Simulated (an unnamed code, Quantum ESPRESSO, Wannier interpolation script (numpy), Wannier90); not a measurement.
# Co: cost and accuracy of the Hall conductivities, part 3 of 3

Aim: repeat the whole chain for Co with tighter settings, and see what each step buys.

unnamed code; PBE, plane waves, spinors with spin–orbit coupling; Wannier interpolation.

So far. Step 8 (The state with spin–orbit coupling, the unnamed code): Against the run before, the free energy moves by -119 meV an atom.

### 10. Sums over the zone

Level of this step: Wannier interpolation of PBE plane-wave DFT on spinors with spin-orbit coupling, norm-conserving fully relativistic potentials; rigid bands, intrinsic parts; majority spin along the axis (Wannier interpolation script (numpy)).

The script again builds its own model from the overlaps and sums it.

The input, berry.in:

```
seed = w
model = projections
fermi_energy = 18.74154
temperature = 300
threads = 16
electrons = 18
moments = -0.000 -0.000 1.677  -0.000 0.000 1.677
meshes = 48 48 24  96 96 48  144 144 72
reduce_mesh = true
outer_window = 9.63 65.91
frozen_window = 9.63 22.74
subspace_iterations = 15
spread_steps = 150
start = atomic
broadening = 0.1
plane = -0.5 -0.0 -0.5  1 0 0  0 0 1
plane_points = 61
node_window = 0.2
node_mesh = 14
tight_binding_limit = true
bands_file = bands.tsv
path = 0 0 0  0.5 -0 0  0.33333333 0.33333333 0  0 0 0  0 0 0.5  0.5 -0 0.5
check_window = 1.5
```

Launch:

```sh
$ python berry.py berry.in
```

The program printed:

```text
Wannier interpolation of Berry-phase quantities

 bands 92, functions 36, k-points 256 (8 8 4), neighbours 8
 states in the outer window: 56 to 74; frozen: 20 to 24
 subspace: Omega_I = 20.6433 A^2 after 15 iterations; least singular value of the projections 7.37e-02; spread descent 150 steps; share on the trial orbitals 0.9924
 total spread 29.5579 A^2
   n      centre (A)                     spread (A^2)
   1    0.0301    2.1140    0.9578     1.0087
   2   -0.1207    2.1172    0.9967     1.0366
   3    1.2237    0.0612    2.9589     1.0069
   4    1.3460    0.0499    3.0683     1.0394
   5    0.0001    1.6424    1.0996     0.9849
   6   -0.0001    1.6526    1.0493     1.0251
[...]
sums are averaged over 24 operations of the point group (12 with time reversal)
 Fermi level of the model for 18 electrons at 300 K: 18.7498 eV (+8 meV from the typed one)

 bands on the path within 1.5 eV of the Fermi level: miss against the run's own, r.m.s. 3.8 meV, largest 49 meV (1624 levels)
 model ready after 136 s

 anomalous Hall conductivity at the Fermi level (S/cm)
   mesh            T = 0: yz          zx          xy    |  T: yz          zx          xy       seconds   points summed
   48   48   24          0.0         0.0      -305.5  |         0.0         0.0      -451.3      21.6     55296
   96   96   48          0.0         0.0      -486.6  |         0.0         0.0      -489.8      14.2     34048
  144  144   72          0.0         0.0      -496.0  |         0.0         0.0      -481.3      35.6     94720
 mesh 48 48 24: spin Hall z:xy x:yz y:zx    -104.0    1162.8    -118.2; orbital    1944.1    2336.6    2290.5; Nernst   0.000   0.000  -0.322
 mesh 96 96 48: spin Hall z:xy x:yz y:zx    -114.2    1169.6    -105.6; orbital    1943.3    2355.3    2288.7; Nernst   0.000   0.000   0.105
 mesh 144 144 72: spin Hall z:xy x:yz y:zx    -111.6    1150.7    -103.3; orbital    1945.6    2343.3    2286.3; Nernst   0.000   0.000   0.143
 without the off-diagonal position elements, mesh 96 96 48, at T:         0.0         0.0      -488.5
 largest part removed by the averaging on the shifted mesh 48 48 24 (noise of model and mesh): ahc 2, shc 33, ohc 37

 at the Fermi level, T = 300 K: states below 18.000, density of states 1.798 /eV a cell
 anomalous Nernst conductivity yz zx xy (A/(m K)):     0.000     0.000     0.143
 plasma energies xx yy zz (eV):    6.106    6.106    6.353
 spin moment of the model (muB):    0.000    0.000    3.296
 orbital moment about the atoms (muB):   0.0000   0.0000   0.1817
 spin Hall conductivity ((hbar/e) S/cm); rows current, columns field
   x         0.0        0.0        0.0
             0.0        0.0     1150.7
             0.0      103.3        0.0
   y         0.0        0.0    -1150.7
             0.0        0.0        0.0
          -103.3        0.0        0.0
   z         0.0     -111.6        0.0
           111.6        0.0        0.0
             0.0        0.0        0.0
 orbital (atom-centred) Hall conductivity ((hbar/e) S/cm); rows current, columns field
   x         0.0        0.0        0.0
             0.0        0.0     2343.3
             0.0    -2286.3        0.0
   y         0.0        0.0    -2343.3
             0.0        0.0        0.0
          2286.3        0.0        0.0
   z         0.0     1945.6        0.0
         -1945.6        0.0        0.0
             0.0        0.0        0.0
[...]
curvature map on 61 x 61 points: largest |Omega| x y z (A^2)      620.9      285.1      726.4

 touching points of neighbouring bands within 0.2 eV: 40 found (35 s; the search isn't exhaustive)
    k (fractional)              lower band  E-EF (eV)  Chern number
  -0.4115   0.3568   0.4459       18       0.145 line or unresolved
   0.3533  -0.4091   0.4479       18       0.132 line or unresolved
   0.0302   0.0098   0.0765       20      -0.123 line or unresolved
   0.0139   0.0045   0.0254       20      -0.150 line or unresolved
  -0.0001  -0.3213  -0.4891       18      -0.108 line or unresolved
  -0.3233   0.0032  -0.4896       18      -0.108 line or unresolved
  -0.0645  -0.0604  -0.2086       20       0.073       -1
   0.0723   0.0932   0.0001       20      -0.194 line or unresolved
   0.4388  -0.0006  -0.4986       16      -0.015 line or unresolved
   0.0000   0.4447  -0.4958       16      -0.001       +1
   0.0646  -0.1260   0.2110       20       0.074       +1
   0.0884   0.0777   0.0001       20      -0.192 line or unresolved
  -0.1244   0.0613   0.2086       20       0.070 line or unresolved
  -0.0556  -0.3558  -0.4455       18       0.143 line or unresolved
  -0.3525  -0.0563  -0.4485       18       0.133 line or unresolved
   0.0644   0.0599   0.2082       20       0.070       +1
   0.3241  -0.3215   0.4900       18      -0.105 line or unresolved
  -0.3227   0.3236   0.4901       18      -0.104 line or unresolved
  -0.0115   0.0135   0.0032       20      -0.153 line or unresolved
   0.1674  -0.0888   0.0002       20      -0.186 line or unresolved
  -0.0646   0.1264   0.2113       20       0.076       +1
  -0.1638   0.1051   0.0000       20      -0.197 line or unresolved
   0.0846  -0.1661   0.0001       20      -0.191 line or unresolved
   0.1245  -0.0625   0.2087       20       0.071 line or unresolved
  -0.0714  -0.0939   0.0001       20      -0.194 line or unresolved
  -0.0754  -0.0905   0.0001       20      -0.192 line or unresolved
   0.0230  -0.0063   0.0004       21      -0.081 line or unresolved
   0.3219   0.0003  -0.4898       18      -0.107 line or unresolved
  -0.0565   0.4070  -0.4500       18       0.123 line or unresolved
   0.0000  -0.3548  -0.5000       17      -0.052 line or unresolved
  -0.3546   0.0005  -0.5000       17      -0.053 line or unresolved
   0.0282   0.4368  -0.5000       17       0.139 line or unresolved
   0.4888  -0.0002  -0.5000       17       0.183 line or unresolved
  -0.0324   0.4700   0.5000       17       0.157 line or unresolved
   0.4816   0.4803   0.4507       16       0.039 line or unresolved
   0.1031   0.2421  -0.5000       17      -0.184 line or unresolved
   0.2602   0.0860   0.5000       17      -0.164 line or unresolved
   0.0562  -0.4079  -0.4490       18       0.127 line or unresolved
  -0.4867  -0.0001  -0.5000       15      -0.013 line or unresolved
   0.0000  -0.4867  -0.5000       15      -0.013 line or unresolved

 done after 270 s
```

Elapsed: 4.5 min, on 16 threads of Arm Neoverse N1, shared host; peak memory 1.3 GiB.

The model follows the run's bands within 1.5 eV of the Fermi energy to 3.8 meV r.m.s. and 49 meV at worst, inside the 50 and 400 meV that were set as limits.

On the meshes from coarse to fine the Hall conductivity along the spin axis at 300 K reads -451, -490 and -481 S/cm. The last step changes it by about 2 %, so at the Fermi energy the sum has settled for this model.

On the meshes from coarse to fine the spin Hall component z:xy at 300 K reads -104, -114 and -112 (hbar/e) S/cm. The last step changes it by about 2 %, so at the Fermi energy the sum has settled for this model.

### 11. The runs together

```
                                run  Hall conductivity along the spin axis (S/cm)  spin Hall conductivity ((hbar/e) S/cm)  miss along the path near the Fermi energy, r.m.s. (eV)
   910 eV, SCF 8×8×4, Wannier 5×5×3                                          -352                                     -34                                                  0.0225
1040 eV, SCF 10×10×5, Wannier 6×6×4                                          -469                                    -114                                                 0.00548
1310 eV, SCF 12×12×7, Wannier 8×8×4                                          -481                                    -112                                                 0.00376
```

The runs together. Anomalous Hall conductivity against shift of the Fermi energy, zero at the neutral filling:

```csv
shift of the Fermi energy (eV),"910 eV, SCF 8×8×4, Wannier 5×5×3 (S/cm)","1040 eV, SCF 10×10×5, Wannier 6×6×4 (S/cm)","1310 eV, SCF 12×12×7, Wannier 8×8×4 (S/cm)"
-1.50,171,75,84.9
-1.35,213,128,255
-1.20,-1340,-1455,-1388
-1.05,-1184,-1414,-1347
-0.95,-1040,-1424,-1175
-0.80,-1957,-2134,-1999
-0.65,-1075,-930,-869
-0.50,-905,-1048,-926
-0.35,-646,-598,-543
-0.20,-535,-1145,-548
-0.05,-326,-480,-472
0.00,-352,-469,-481
0.05,-427,-452,-485
0.20,-485,-521,-535
0.35,-318,-384,-358
0.50,-67.9,-94.7,-56.8
0.65,90.7,132,124
0.80,238,234,229
0.95,81.2,1.3,17.1
1.05,902,476,604
1.20,1175,1186,1144
1.35,936,1082,1037
1.50,323,367,357
```

### 12. What came out

| Item | Value |
| --- | --- |
| Hall conductivity along the spin axis, 910 eV, SCF 8×8×4, Wannier 5×5×3 | -352 S/cm, in doubt |
| Hall conductivity along the spin axis, 1040 eV, SCF 10×10×5, Wannier 6×6×4 | -469 S/cm, in doubt |
| Hall conductivity along the spin axis, 1310 eV, SCF 12×12×7, Wannier 8×8×4 | -481 S/cm |

**Reading.** From the first to the last of the runs compared the Hall conductivity along the spin axis goes from -352 to -481 S/cm; the last two runs differ by about 12, less than the last mesh step of their own sums (82), so at the Fermi energy no effect of these settings is shown. In doubt for 910 eV, SCF 8×8×4, Wannier 5×5×3: the Hall value (not converged in the mesh) and the spin Hall value (not converged in the mesh; on the coarsest mesh the averaging over the point group removed a part that isn't small against it). In doubt for 1040 eV, SCF 10×10×5, Wannier 6×6×4: the Hall value (not converged in the mesh) and the spin Hall value (on the coarsest mesh the averaging over the point group removed a part that isn't small against it). The key l_leaves_out is set in some of the runs alone, so the orbital Hall values in their logs rest on different operators. The spin Hall value goes -34? → -114? → -112 (? marks a value in doubt). Some of the Wannier steps also ran the program's own minimisation, which isn't used in the sums. The net moment goes 3.24 → 3.38 → 3.32 μB, and the miss along the path 23 → 5.5 → 3.8 meV. Only the intrinsic part is computed; wherever there are carriers, scattering adds side-jump and skew parts of either sign. The typed magnetic state was kept.

Computed beside measured (counted along the magnetisation):

```
                                run  computed (S/cm)  measured  ratio
   910 eV, SCF 8×8×4, Wannier 5×5×3              352       480   0.73
1040 eV, SCF 10×10×5, Wannier 6×6×4              469       480   0.98
1310 eV, SCF 12×12×7, Wannier 8×8×4              481       480   1.00
```

How well it matches: The last run gives 1.00 of the measured value, fair agreement. The cited paper computes 477 S/cm itself, close to the value here, so the miss is not peculiar to this run. Measured values hold side-jump and skew-scattering parts, disorder and temperature, and differ between samples; the intrinsic part is sensitive to where the functional puts states near the Fermi energy.

[Logs and program files are shortened in this print: banners, set-up blocks, solver, clock and traceback lines can be left out without a mark of their own.]

[Logs are printed without paths, hosts, clocks, repeated set-up lines and the standing remarks that a program may print on its own settings, such as how far it seeks lower states.]

[Hosts, paths, dates, database ids (printed as entryN), source tags and the programs' standing remarks are cut or masked in the printed files.]

[Where a cell is said to come from a database of computed structures, the database is the Materials Project.]

[Lattice constants of own cells that a recipe calls measured were typed without a cited source.]

[This study's Quantum ESPRESSO runs used version 7.5.]
